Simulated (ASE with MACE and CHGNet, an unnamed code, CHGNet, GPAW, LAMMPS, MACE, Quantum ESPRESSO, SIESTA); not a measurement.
**Running liquid 46P2O5-23Na2O-23ZnO-8NiO (mol %) at 1800 K (59 atoms) with machine-learned potentials**

How do the settings of machine-learned potentials change the result for liquid 46P2O5-23Na2O-23ZnO-8NiO (mol %) at 1800 K (59 atoms)? A plane-wave run serves as the yardstick.

Method: the method is named at each step, in ASE with MACE and CHGNet.

### Step 1. The structure

The cell holds 59 atoms: 12 P, 6 Na, 3 Zn, 1 Ni and 37 O. Its edges and angles: a = 9.787 Å, b = 9.787 Å, c = 9.787 Å, α = 90.0°, β = 90.0°, γ = 90.0°. 59 atoms (12 P, 6 Na, 3 Zn, 1 Ni, 37 O) placed at random at 2.82 g/cm³, melted at 4000 K for 10 ps at fixed volume with the Morse and Coulomb pair potential with partial charges (Pedone, Malavasi, Menziani, Cormack and Segre, J. Phys. Chem. B 110, 11780 (2006)). Snapshot at the end of a hold of 10 ps at 1800 K and zero pressure.

The yardstick, on the same geometry:

* method: Kohn-Sham DFT, PBE, PAW, plane waves (unnamed code); cutoff 420 eV, Γ point, fermi-dirac smearing of 0.05 eV, spin polarised, started with a moment on one atom, ending at 1.9 μB in the cell; PAW set soft_2
* r.m.s. force component: 2.284 eV/Å
* longest force: 9.556 eV/Å
* pressure: 1.939 GPa
* spacing of highest filled and lowest empty level: 0.2778 eV
* SCF cycles: 34
* time: 39 s on 4 threads of Arm Neoverse V1, shared host
* CPU time: 2.5 min

### Step 2. MACE MP-0b2 small potential

Method: machine-learned interatomic potential MACE MP-0b2 small, trained on PBE(+U) plane-wave data.

The input, run.py:

```python
import numpy as np
from ase.io import read
import mlip  # loads the published weights by name

atoms = read("structure.xyz")
atoms.calc = mlip.calc("mace-mp-0b2-small")
energy = atoms.get_potential_energy()
forces = atoms.get_forces()
print(f"energy {energy:.6f} eV")
print("forces (eV/A)")
for i, (a, f) in enumerate(zip(atoms, forces)):
    print(f"{i:4d} {a.symbol:2s} {f[0]:10.5f} {f[1]:10.5f} {f[2]:10.5f}")
stress = -atoms.get_stress(voigt=False) * 160.21766
print("stress (GPa, compression positive)")
for row in stress:
    print(" ".join(f"{x:10.4f}" for x in row))
```

The input, structure.xyz:

```xyz
59
Lattice="9.78720 0.00000 0.00000 0.00000 9.78720 0.00000 0.00000 0.00000 9.78720" Properties=species:S:1:pos:R:3 pbc="T T T"
P 4.70422 6.85681 1.62859
P 2.83780 8.53816 3.30171
P 0.32797 7.33189 2.32113
P 1.30904 1.53767 1.75416
P 8.88355 1.98318 5.08191
P 7.75009 3.58544 0.07840
P 2.91022 5.97812 5.58634
P 0.37769 7.18997 6.78047
P 7.26680 1.60471 2.47430
P 7.16873 7.53340 3.35427
P 6.85417 2.35568 7.39981
P 2.65360 2.50102 8.92916
Na 5.71749 9.35050 5.72003
Na 3.68684 3.40369 3.07543
Na 4.49673 0.66289 1.13042
Na 7.73874 6.97211 0.65985
Na 4.07940 9.08898 8.64689
Na 7.22217 6.02451 6.30873
Zn 5.00801 4.59861 8.34290
Zn 1.11848 5.25759 8.96459
Zn 0.94398 4.20047 3.87593
Ni 1.77354 0.34226 6.33662
O 9.09378 4.10681 0.12293
O 0.12518 1.09812 5.48925
O 4.03164 5.92987 6.57201
O 7.82310 1.80574 6.22848
O 8.24200 1.63554 3.67871
O 5.93359 1.32205 7.94006
O 2.67474 4.54371 5.01486
O 7.69499 2.62072 8.63583
O 3.43159 9.52177 4.40258
O 8.74281 7.64048 2.71105
O 2.81392 1.45986 7.78356
O 0.06362 6.67047 8.06397
O 4.08870 2.84935 9.34912
O 9.72691 0.97226 1.55910
O 2.25135 0.33502 2.15778
O 4.09076 5.62187 1.98778
O 6.15272 3.67725 6.99599
O 3.04401 7.19398 4.48547
O 6.95899 0.42183 1.52064
O 0.66798 7.66181 0.78033
O 7.33854 6.14421 3.80115
O 1.46250 6.00337 6.24697
O 1.16037 8.51721 6.70678
O 1.70376 1.83618 0.30957
O 6.54235 4.53647 9.72720
O 3.66061 8.07013 2.16043
O 1.28976 8.18582 3.20090
O 4.94097 7.26396 0.17265
O 1.52093 2.71869 2.52872
O 2.17785 3.80399 8.49813
O 9.44993 3.41358 5.18810
O 5.97244 1.92896 3.27078
O 0.69665 5.84531 2.63119
O 5.87898 7.38757 2.38729
O 6.83910 8.67430 4.25890
O 7.52303 2.71712 1.40358
O 8.94805 7.35273 5.91989
```

Started as:

```bash
$ OMP_NUM_THREADS=1 python run.py > output.txt
```

Numbers of over 12 decimals in the logs are rounded to 6 here.

Output:

```text
energy -366.978015 eV
forces (eV/A)
   0 P    -1.86478    2.12634   -3.51262
   1 P    -1.73507    2.65810    6.24602
   2 P     6.59536   -3.56761   -5.29536
   3 P    -2.15037   -6.74425   -0.17020
   4 P    -0.10857    4.14239   -0.31429
   5 P    -2.70232   -0.27076    1.13687
   6 P    -1.24618   -0.68263   -2.92674
   7 P     1.01502    2.82347   -6.70054
   8 P    -5.26956   -2.01544   -1.76689
   9 P     0.15624   -0.65123    3.64520
  10 P    -3.08382   -0.18493   -1.04408
  11 P     2.58043   -3.35833    0.11833
  12 Na   -0.99561    1.16248    0.77632
  13 Na    0.63103    0.29452    0.17254
  14 Na    0.63205    0.46199    0.79293
  15 Na    0.18420   -0.24198   -0.85788
  16 Na   -0.15929   -0.10484   -0.43450
  17 Na    0.01779   -0.48778   -0.69495
  18 Zn   -0.43624   -0.91810    0.32216
  19 Zn   -1.63230    0.54646    0.16811
  20 Zn   -0.10984    0.66819   -0.00208
  21 Ni    0.08984    1.92697   -0.45996
  22 O     3.28977    2.19949    0.04178
  23 O     4.09583   -4.47494    0.52893
[...]
51 O    -3.23816    3.94985   -1.41795
  52 O    -1.11620    0.43730   -1.34442
  53 O     0.01968    0.37195   -1.00102
  54 O    -0.52202    0.43581    0.09658
  55 O     3.57422    1.52227    0.39412
  56 O     1.32672   -0.56289   -1.90424
  57 O     0.71906    2.09439   -0.54781
  58 O     0.28868   -0.55180    0.02256
stress (GPa, compression positive)
    3.2333    -0.1623     0.4348
   -0.1623     0.8512     1.4329
    0.4348     1.4329     0.5314
```

Banners, paths, timers and routine set-up lines are dropped from the logs unmarked, and long logs keep their key lines alone; longer cuts are marked.

Compared with the plane-wave run:

* r.m.s. force component: 2.118 eV/Å
* r.m.s. difference of force components: 310.3 meV/Å
* longest difference of force vectors: 1442 meV/Å
* force difference over r.m.s. force: 13.59 %
* slope of forces against the reference's: 0.9207
* correlation of force components: 0.9929
* pressure: 1.539 GPa
* pressure difference: -0.4 GPa

Length of the force difference by element (eV/Å):

```
element  atoms  mean  most
     Na      6  0.24  0.40
     Ni      1  0.32  0.32
      O     37  0.40  0.94
      P     12  0.78   1.4
     Zn      3  0.30  0.57
```

The surroundings of Ni22, the only Ni atom, nearest first, numbered as they follow in the input and with coordinates relative to it.

```csv
atom,x,y,z,distance (Å),Fx,Fy,Fz (eV/Å)
Ni22,0.00,0.00,0.00,0.00,0.09,1.93,-0.46
O45,-0.61,-1.61,0.37,1.76,0.46,-1.62,1.18
O24,-1.65,0.76,-0.85,2.00,4.10,-4.47,0.53
O33,1.04,1.12,1.45,2.10,-1.26,-0.90,0.23
O31,1.66,-0.61,-1.93,2.62,-1.26,-0.93,-1.88
P8,-1.40,-2.94,0.44,3.28,1.02,2.82,-6.70
P5,-2.68,1.64,-1.25,3.38,-0.11,4.14,-0.31
Na17,2.31,-1.04,2.31,3.43,-0.16,-0.10,-0.43
P12,0.88,2.16,2.59,3.49,2.58,-3.36,0.12
```

Atoms are counted from 1 here, from 0 in the log.

Forces lie 14 % from the reference's.

### Step 3. MACE MPA-0 medium potential

Method: machine-learned interatomic potential MACE MPA-0 medium, trained on PBE(+U) plane-wave data.

Edit run.py of step 2 so:

```diff
@@ -5,3 +5,3 @@
 atoms = read("structure.xyz")
-atoms.calc = mlip.calc("mace-mp-0b2-small")
+atoms.calc = mlip.calc("mace-mpa-0-medium")
 energy = atoms.get_potential_energy()
```

structure.xyz is that of step 2.

Output:

```text
energy -365.471446 eV
forces (eV/A)
   0 P    -1.70841    2.36208   -3.23698
   1 P    -2.04076    3.30969    6.41712
   2 P     6.42250   -3.53305   -5.42648
   3 P    -2.76159   -6.84861   -0.05681
   4 P    -0.17358    4.26953   -0.74834
   5 P    -2.54622   -0.49888    1.53618
   6 P    -1.15400   -1.09535   -3.36749
   7 P     1.17294    3.14357   -6.68454
   8 P    -5.78932   -2.09526   -1.54358
   9 P     0.49722   -0.83477    3.43093
  10 P    -3.18103   -0.12159   -1.17040
  11 P     2.45868   -3.48643    0.77921
  12 Na   -0.98082    1.17670    0.58041
  13 Na    0.72751    0.20286    0.21893
  14 Na    0.65305    0.54533    1.00901
  15 Na    0.23195   -0.04609   -0.92979
  16 Na   -0.24097   -0.16168   -0.36138
  17 Na    0.04695   -0.50422   -0.80847
  18 Zn   -0.41761   -1.03220    0.30975
  19 Zn   -1.90025    0.47220    0.12513
  20 Zn   -0.07169    0.71761   -0.03474
  21 Ni    0.43086    2.20272   -0.89444
  22 O     3.24734    2.31962   -0.05224
  23 O     4.11748   -4.55688    0.71072
[...]
51 O    -3.31932    4.12773   -1.52639
  52 O    -1.18531    0.39800   -1.28772
  53 O     0.07638    0.42660   -1.05454
  54 O    -0.55936    0.32759    0.23694
  55 O     3.75321    1.52555    0.52432
  56 O     1.34518   -0.66648   -1.87585
  57 O     0.74364    2.41907   -0.89150
  58 O     0.03038   -0.68501   -0.02218
stress (GPa, compression positive)
    2.9630    -0.1155     0.4161
   -0.1155     0.8780     1.2725
    0.4161     1.2725     0.5436
```

Numbers from this run, and their distance from the reference:

```
r.m.s. force component                  : 2.192 eV/Å
r.m.s. difference of force components   : 202.1 meV/Å
longest difference of force vectors     : 953.4 meV/Å
force difference over r.m.s. force      : 8.848 %
slope of forces against the reference's : 0.9567
correlation of force components         : 0.9968
pressure                                : 1.462 GPa
pressure difference                     : -0.4771 GPa
```

Against the first run (14 %), the force difference from the reference is 8.8 %.

### Step 4. CHGNet r2SCAN potential

Method: machine-learned interatomic potential CHGNet r2SCAN, trained on r2SCAN plane-wave data.

Edit run.py of step 3 so:

```diff
@@ -5,3 +5,3 @@
 atoms = read("structure.xyz")
-atoms.calc = mlip.calc("mace-mpa-0-medium")
+atoms.calc = mlip.calc("chgnet-r2scan")
 energy = atoms.get_potential_energy()
```

structure.xyz is that of step 3.

Output:

```text
CHGNet vr2scan initialized with 412,525 parameters
CHGNet will run on cpu
energy -509.110809 eV
forces (eV/A)
   0 P    -1.69041    1.46244   -3.56923
   1 P    -1.07915    2.86136    5.69421
   2 P     6.39770   -3.28529   -5.58121
   3 P    -1.81956   -6.97980   -0.21902
   4 P    -0.18827    3.98821   -0.32064
   5 P    -2.35026   -0.18960    1.15806
   6 P    -0.84561   -0.11229   -2.81223
   7 P     0.59418    2.57266   -6.44038
   8 P    -4.78965   -1.54458   -1.62364
   9 P    -0.51124   -0.86413    4.23738
  10 P    -2.96165   -0.18840   -0.89656
  11 P     3.00561   -2.84540    0.42974
  12 Na   -0.79135    0.83431    0.48936
  13 Na    0.43764    0.22057    0.07018
  14 Na    0.48974    0.59881    0.75995
  15 Na    0.07681   -0.14738   -0.85079
  16 Na   -0.12128   -0.14302   -0.41463
  17 Na    0.01378   -0.34683   -0.62033
  18 Zn   -0.02689   -1.24118    0.26574
  19 Zn   -1.24908    0.18334   -0.07002
  20 Zn   -0.05603    0.45906    0.22093
  21 Ni    0.04285    1.54276   -0.45097
  22 O     2.35749    1.69170   -0.18934
  23 O     3.65403   -3.94066    0.71066
[...]
51 O    -3.17219    3.63291   -0.97870
  52 O    -1.06629   -0.13446   -1.44588
  53 O     0.26434    0.38897   -1.04620
  54 O    -0.66248    0.92849    0.12542
  55 O     3.76355    1.44829    0.46447
  56 O     1.40616   -1.47126   -2.30199
  57 O     0.59979    1.56881   -0.25233
  58 O     0.73020   -0.69329    0.40160
stress (GPa, compression positive)
   -0.7747    -0.2651     0.3868
   -0.2651    -2.9978     1.4114
    0.3868     1.4114    -2.8877
```

Against the reference:

* r.m.s. force component: 1.99 eV/Å
* r.m.s. difference of force components: 556.6 meV/Å
* longest difference of force vectors: 1638 meV/Å
* force difference over r.m.s. force: 24.37 %
* slope of forces against the reference's: 0.8498
* correlation of force components: 0.9754
* pressure: -2.22 GPa
* pressure difference: -4.159 GPa

Against the first run (14 %), the force difference from the reference is 24 %; this potential was trained at another functional than the reference's.

### Step 5. Side by side

Differences are against the plane-wave reference, forces as r.m.s. over components; share is that over the reference's r.m.s. force, slope the least-squares factor from reference forces to these. Total energies of different programs have different zeros and aren't compared.

```csv
run,"Δ force, r.m.s. (meV/Å)",share (%),slope,Δ pressure (GPa),cores,CPU time,memory (GiB)
reference,-,-,-,-,4,2.5 min,1.7
MACE MP-0b2 small potential,310,13.6,0.921,-0.4,-,-,-
MACE MPA-0 medium potential,202,8.85,0.957,-0.477,-,-,-
CHGNet r2SCAN potential,557,24.4,0.850,-4.16,-,-,-
```

CPU time is summed over cores on a shared host, where runs went side by side, so it is rough. Memory under MPI is the largest rank's times the ranks.

### Step 6. Results

```yaml
nearest_in_forces: MACE MPA-0 medium potential, 8.8 %
```

In words: Machine-learned potentials differ by 8.8 % (MACE MPA-0 medium potential) to 24 % (CHGNet r2SCAN potential); they were trained on other programs' data, some at another functional, the PBE(+U) sets with a Hubbard term on some transition metals in oxides and fluorides. The frame stands for 1800 K, but pressures are static and levels are smeared at 580 K, under the temperature of the frame, which matters where levels are partly filled. Machine-learned potentials mimic data converged in k, so the reference's own k-point error enters their differences. In the spin-polarised runs the search for a state of lower energy was switched off. The network of bonds at the start is that of the classical potential that made the cell, and needn't be the one that DFT or experiment would give. The run was spin polarised, started with a moment on one atom, ending at 1.9 μB in the cell; that starting order needn't be the real material's, and it bears on forces, charges and levels. With open d shells in the cell, the level spacing can be one between d levels of these ions, not the gap of the host. The moments were started parallel, whereas the real liquid is a paramagnet at this temperature. Without a Hubbard term or exact exchange, open shells on Ni are likely too delocalised. The electronic-structure runs sample only Γ, in a cell whose shortest periodic width is 10 Å.

[Also dropped from logs without a mark: logging warnings of Python, and SIESTA's first energy breakdown and zero terms.]

[Logs are printed without paths, hosts, clocks, repeated set-up lines and the standing remarks that a program may print on its own settings, such as how far it seeks lower states.]

[Hosts, paths, dates, database ids (printed as entryN), source tags and the programs' standing remarks are cut or masked in the printed files.]

[This study's Quantum ESPRESSO runs used version 7.5.]
